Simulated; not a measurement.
# C_O in SrO (Fm-3m), charge +1, part 2 of 2

One charge state (+1) of a substitutional impurity in SrO (Fm-3m), run in a cell of 54 host atoms with 1 O taken out and 1 C put in.

Plane-wave PAW DFT, r2SCAN; relaxation and single points of a defect supercell at fixed charge in a uniform background.

So far: Set-up; Relaxing the atoms, r2SCAN.

## (3) Levels and charges at this geometry

Level of this step: plane-wave PAW DFT, r2SCAN; single point of a charged defect supercell on the structure relaxed with r2SCAN; PAW set soft_1.

The relaxed structure is kept and the sampling changed to a 2×2×2 shifted mesh. This run also reports how far each state near the gap is spread, and the spin density at the nuclei.

The sampling is now a 2×2×2 shifted mesh.

qp1_M3.point/input.yaml

```yaml
crystal:
  checkpoint: "../qp1_M3.relax.run"
  host: checkpoint
total_charge: 1
basis:
  ecutwfc: 500
  xc_grid: 2
hamiltonian:
  xc: r2scan
  pseudopotentials: { kind: paw, paw: { folder: soft_1 } }
kpoints:
  mp_grid: { grid: [2, 2, 2], shift: [0.5, 0.5, 0.5] }
magnetization:
  spin_polarized: true
  initial_magnetization: 3
  spin_locking: { lock_magnetization: hard }
scf:
  occupations: { method: fermi_dirac, width: 0.01 }
  max_iter: 80
output:
  forces: true
  eigenvalues: true
  charged_corrections:
    epsilon: 3.86
    static_epsilon: 21.43
    defect_position: [0.666667, 0.666667, 0.333333]
  eigenstates: { localisation: true }
  populations: true
  efg: {}
checkpoint:
  read: "../qp1_M3.relax.run"
  write: "../qp1_M3.point.run"
  compress: false
  write_wavefunctions: false
  write_every: 100000
```

Launch:

```
$ dft run input.yaml --threads 4 --pin off --max-ram 15073MiB --backend cpu --events-out ev --progress --plain --runs-dir out
```

Numbers of over 12 decimals in the logs are rounded to 6 here.

The program printed:

```text
[...]
crystal.checkpoint: the structure is that of <dir>, a `relax` run, at its step 5: its result, under r2scan at a charge of 1 e; 54 atoms read, 0 with a starting moment; crystal.structure_sha256 for this input is
Sr: output.efg is read without spin–orbit coupling, which moves field gradients at and beside such atoms by some per cent and up to a factor of two; PAW files take it under magnetization.noncollinear and magnetization.spin_orbit
[...]
Crystal: 54 atoms, lattice volume = 927.516 Å³
Basis set: ecut = 500 eV, 23505 PW (Γ), exchange–correlation on 160×160×160 points (8 copies of the dense FFT grid, shifted against one another)
Bands: 270, of which v1, the nominal top of the filled ones, is band 215 counted from 1 (214 counted from 0)
Symmetry: 1 space group operations
[...]
k-points: 4 of 8 (time reversal used)
[...]
Stability of the state it starts from, as read at its close in the collinear treatment: not read, because the mixer in use, unlike msr1, does not test its closes by its own steps (another_mixer); its run was given moments
Starting moments: Σ|m| = 3 μB on 54 of 54 sites; this step starts from the density that it was given
[...]
SCF iter   1: F=—  HF=-111117.085664 eV  |F-HF|=—  |Δ(HF+E_count)|=         —  Δρ=2.78e-4 (↑2.78e-4 ↓2.51e-4)  dr2=2.64e-3  dr2_τ=3.48e-5  dr2_m=8.46e-5  M=3.000 μB ∫|m|=3.089 μB  β_m=1.20  ethr=3.64e-7  ⟨swp⟩=11.5  Hψ=21368  notcnv=0  defer=37
eigensolver tolerance schedule calibrated: the retry pair's looser diagonalisation under-reported the residual by θ = 0.41 (0.10/decade); [...]
[...]
SCF iter   2: F=—  HF=-111117.085266 eV  |F-HF|=—  |Δ(HF+E_count)|=   3.98e-4  Δρ=1.09e-4 (↑1.09e-4 ↓1.08e-4)  dr2=5.70e-4  dr2_τ=8.26e-6  dr2_m=1.64e-6  M=3.000 μB ∫|m|=3.085 μB  β_m=1.20  ethr=3.64e-7  ⟨swp⟩=2.0  Hψ=3196  notcnv=0  defer=25  κ⁻¹=1.0e0(r=1)
[...]
SCF iter   8: F=-111117.086941 eV  HF=-111117.086941 eV  |F-HF|=1.60e-8  |Δ(HF+E_count)|=   9.64e-8  Δρ=1.06e-6 (↑1.04e-6 ↓1.06e-6)  dr2=2.03e-8  dr2_τ=4.34e-10  dr2_m=1.81e-9  M=3.000 μB ∫|m|=3.082 μB  ethr=2.16e-11  ⟨swp⟩=11.4  Hψ=12114  notcnv=0
SCF 1 converged in 8 iterations: F = -111117.086941 eV  dr2 = 2.03e-8
[...]
this state was not tested for a lower state beside it, because the mixer in use, unlike msr1, does not test its closes by its own steps (another_mixer; see scf.mixing.algorithm and scf.lower_state_search)
SCF converged after 8 iterations
Magnetization: 3.0000 μB (216.0000 up, 213.0000 down)
Absolute magnetization: 3.0805 μB (∫|ρ↑−ρ↓|, with the PAW one-centre terms)
[...]
Per-site moments (μB) at R_I (Å): [(3.179949908855101e-5, 1.061668), (0.018080, 1.006204), (3.1626483617496735e-5, 1.061494), [... 51 left out ...]
Free energy (F): -111117.086941 eV
[...]
Internal energy: -111117.086941 eV  (E = F + TS)
E sigma→0 (E₀):  -111117.086941 eV
Fermi energy:    8.491758 (↑ 9.530784, ↓ 8.488701) eV
[...]
--- Forces (eV/Å), atoms counted from 1 ---
  atom   1  Sr     0.00152689     0.00197365     0.00045745
  atom   2  O      0.00345135     0.00504683    -0.00014781
  [... 24 atoms left out ...]
  atom  27  Sr     0.00668970     0.00992912     0.00075037
  [... 3 atoms left out ...]
  atom  31  Sr     0.00752507     0.00079949     0.00665522
  [... 1 atom left out ...]
  atom  33  Sr    -0.00106095    -0.00406336    -0.00621538
  [... 2 atoms left out ...]
  atom  36  O     -0.00570871     0.00038186     0.00254880
  [... 6 atoms left out ...]
  atom  43  Sr     0.00073116     0.00776512     0.00559083
  [... 1 atom left out ...]
  atom  45  Sr    -0.00554760     0.00239276    -0.00687661
  atom  46  O      0.00091476     0.00085249    -0.00040518
  [... 1 atom left out ...]
  atom  48  O     -0.00185416    -0.00408054     0.00420444
  atom  49  Sr    -0.00423819    -0.00532015    -0.00127741
  [... 2 atoms left out ...]
  atom  52  C      0.00013832    -0.00176154    -0.00309111
  [... 2 atoms left out ...]
  max |Σ_I F_I| component: 3.33e-3 eV/Å
--- PAW observables at the nuclei: V_zz in 10²¹ V/m², potentials from the cell's mean, atoms counted from 1 ---
  [... 52 lines on atoms farther from the defect left out ...]
  atom  27  Sr V_zz =    +3.555271   η = 0.0050   by run symmetry: allowed
            electrostatic potential = -5511.197075 V   contact ρ = 414136.886959 e/Å³   contact ρ_s (e/Å³): all electrons +0.499444, valence +0.444086
  [... 6 lines on atoms farther from the defect left out ...]
  atom  31  Sr V_zz =    +3.548407   η = 0.0038   by run symmetry: allowed
[...]
atom  33  Sr V_zz =    +3.551482   η = 0.0050   by run symmetry: allowed
[...]
atom  36  O  V_zz =    +0.407404   η = 0.5088   by run symmetry: allowed
[...]
atom  43  Sr V_zz =    +3.552314   η = 0.0046   by run symmetry: allowed
[...]
atom  45  Sr V_zz =    +3.550515   η = 0.0077   by run symmetry: allowed
[...]
atom  46  O  V_zz =    +0.401148   η = 0.4702   by run symmetry: allowed
[...]
atom  48  O  V_zz =    +0.407487   η = 0.5010   by run symmetry: allowed
[...]
atom  49  Sr V_zz =    +3.553186   η = 0.0022   by run symmetry: allowed
[...]
atom  52  C  V_zz =    +0.003054   η = 0.4486   by run symmetry: allowed
[...]
--- Charged-cell corrections in eV (Makov–Payne, q = +1.000 e, ε = 3.860 of the electrons, 21.430 with the ions) ---
[...]
E_corr1          = +0.552417  (monopole, q²α_M/2εL)
  F Makov-Payne    = n/a  (the rows are of the electrons' constant alone; dft place-levels tells what screens the charge)
[...]
--- Band table (eV; the first three rows and the last of 8) ---
[...]
[... further k-points left out ...]
--- Löwdin populations: 54 sites ---
  site symbol       q [e]    m [muB]
     0     Sr      8.3300    -0.0002
     1      O      7.3697     0.0186
  [... 24 atoms left out ...]
    26     Sr      8.3217     0.0069
  [... 3 atoms left out ...]
    30     Sr      8.3217     0.0069
  [... 1 atom left out ...]
    32     Sr      8.3217     0.0069
  [... 2 atoms left out ...]
    35      O      7.3681     0.0107
  [... 6 atoms left out ...]
    42     Sr      8.3217     0.0069
  [... 1 atom left out ...]
    44     Sr      8.3217     0.0069
    45      O      7.3682     0.0106
  [... 1 atom left out ...]
    47      O      7.3681     0.0107
    48     Sr      8.3217     0.0069
  [... 2 atoms left out ...]
    51      C      4.8522     2.6930
  [... 2 atoms left out ...]
  spilling = 0.017873 (of n_electrons = 429.000000)
```

Run time: 2.9 min. Hardware: 4 threads of Intel Xeon Platinum 8223CL at 3.00GHz (Skylake/Cascade Lake), shared host; peak memory 6.5 GiB; 11 min of CPU time.

Under r2SCAN at a 2×2×2 shifted mesh the largest force component on this structure is 0.01 eV/Å.

States next to the filling edge at the first k-point, on the run's own zero (eigenstates.tsv). The participation number counts the atoms that a state is spread over, of 54; bands count from 0.

| spin | band | energy (eV) | occupation | participation | largest share on | share |
| --- | --- | --- | --- | --- | --- | --- |
| down | 207 | 7.405 | 1.00 | 20.6 | O26 | 0.07 |
| down | 208 | 7.420 | 1.00 | 19.4 | O6 | 0.09 |
| down | 209 | 7.420 | 1.00 | 19.5 | O44 | 0.09 |
| down | 210 | 7.422 | 1.00 | 18.5 | O42 | 0.08 |
| down | 211 | 7.497 | 1.00 | 19.7 | O18 | 0.07 |
| down | 212 | 7.497 | 1.00 | 19.7 | O42 | 0.07 |
| down | 213 | 9.512 | 0.00 | 2.1 | C52 | 0.69 |
| down | 214 | 9.553 | 0.00 | 2.1 | C52 | 0.69 |
| down | 215 | 9.554 | 0.00 | 2.1 | C52 | 0.69 |
| down | 216 | 11.822 | 0.00 | 49.2 | Sr9 | 0.03 |
| down | 217 | 11.822 | 0.00 | 49.2 | Sr47 | 0.03 |
| up | 210 | 7.399 | 1.00 | 20.2 | O26 | 0.07 |
| up | 211 | 7.412 | 1.00 | 18.6 | O6 | 0.09 |
| up | 212 | 7.412 | 1.00 | 18.6 | O6 | 0.09 |
| up | 213 | 7.417 | 1.00 | 18.0 | O42 | 0.08 |
| up | 214 | 7.496 | 1.00 | 20.7 | O18 | 0.07 |
| up | 215 | 7.496 | 1.00 | 20.7 | O42 | 0.07 |
| up | 216 | 11.800 | 0.00 | 49.3 | Sr35 | 0.03 |
| up | 217 | 11.800 | 0.00 | 49.3 | Sr33 | 0.03 |
| up | 218 | 11.857 | 0.00 | 48.8 | Sr5 | 0.03 |
| up | 219 | 12.274 | 0.00 | 48.9 | Sr31 | 0.03 |
| up | 220 | 12.274 | 0.00 | 48.9 | Sr49 | 0.03 |

Under r2SCAN at the first k-point of a 2×2×2 shifted mesh, the highest filled state is spin down, spread over 20 of 54 atoms, and the lowest empty one, 2.01 eV above it, is spin down, spread over 2 of 54 atoms.

Löwdin populations of the atoms near the centre, and their excess over far atoms of the same element, which can also hold differences between inequivalent host sites (the log counts sites from 0):

```csv
atom,distance from the centre (Å),electrons,excess
C52,0.00,4.852,-
Sr27,2.73,8.322,-0.008
Sr33,2.73,8.322,-0.008
Sr45,2.73,8.322,-0.008
Sr31,2.73,8.322,-0.008
Sr43,2.73,8.322,-0.008
Sr49,2.74,8.322,-0.008
O48,3.63,7.368,-0.003
```

The largest moments in the atoms' spheres: C52 2.10, Sr45 0.02, Sr49 0.02, Sr33 0.02, Sr43 0.02, Sr31 0.02 μB.

Isotropic hyperfine couplings from the contact spin densities (Fermi contact term with core polarisation, no dipolar part), the largest:

```csv
atom,isotope,distance from the centre (Å),contact spin density (e/Å³),A (MHz)
C52,13C,0.00,0.623,34.6
Sr45,87Sr,2.73,0.502,-4.8
Sr33,87Sr,2.73,0.501,-4.8
Sr49,87Sr,2.74,0.501,-4.8
Sr43,87Sr,2.73,0.500,-4.8
Sr31,87Sr,2.73,0.500,-4.8
Sr27,87Sr,2.73,0.499,-4.8
O30,17O,5.17,0.0475,-1.4
O2,17O,5.18,0.0474,-1.4
O8,17O,5.17,0.0474,-1.4
```

From the caveats of place-levels on the r2SCAN run of this state at a 2×2×2 shifted mesh, each cut to its opening words:

- charge +1 (3 μB): its alignment with the host at atomic sites is doubtful: the cell is too small to show whether the defect's potential has decayed: take a larger one
- charge +1 (3 μB): flagged: stability check not made

## (4) What came out

| Quantity | Value |
| --- | --- |
| charge | +1 |
| total moment | 3.00 μB, locked in the input |
| energy gained in the first finished relaxation of this state as set up | 1.44 eV, from the randomly displaced start |
| largest displacement from the ideal sites | 0.15 Å |
| neighbours of C52 | Sr 2.73, Sr 2.73, Sr 2.73, Sr 2.73, Sr 2.73, Sr 2.73 Å |
| correction by place-levels, image charge and alignment (r2SCAN) | 0.15 eV |
| move of C52 off its site | 0.00 Å |
| highest filled state at the first k-point | spin down, spread over 20 of 54 atoms |
| lowest empty state at the first k-point | 2.01 eV above it, spin down, spread over 2 of 54 atoms |
| largest moment in an atom's sphere | 2.10 μB on C52 |
| largest contact hyperfine coupling | 35 MHz (13C, C52) |

What this shows: At charge +1 the cell relaxes by 1.44 eV from its start (a figure that depends in part on that start) in its first finished relaxation; after the last one (r2SCAN) atoms stand up to 0.15 Å from the ideal sites; at the first k-point the highest filled state is spread over 20 of 54 atoms and the lowest empty one lies 2.01 eV above it. place-levels (r2SCAN) holds charge +1 at 3 μB (lowest) and 1 μB (0.57 eV over the lowest), and puts (+1/0) at 1.64 eV above the valence top, with a gap of 3.80 eV. The energy fell by 1.442 eV from the randomly displaced start; against the sites as typed, Sr49 ends farthest off, by 0.15 Å, once the mean shift is taken out. Against a neutral run at the same places, place-levels reads the difference in charge as narrow (0.80 Å where it is widest against the cell, wide from 1.55 Å); the carrier so read can be that of either run. Limits: r2SCAN makes the gap too small and tends to spread out bound carriers.

[Logs are printed without paths, hosts, clocks, repeated set-up lines and the standing remarks that a program may print on its own settings, such as how far it seeks lower states.]

[Hosts, paths, dates, database ids (printed as entryN), source tags and the programs' standing remarks are cut or masked in the printed files.]

[A defect's name tells the site on which it was built; relaxed atoms can leave that site.]

[For some hosts the program warned that the k-mesh of the response run may be too coarse for force constants and the static dielectric constant; such warnings are not shown here.]
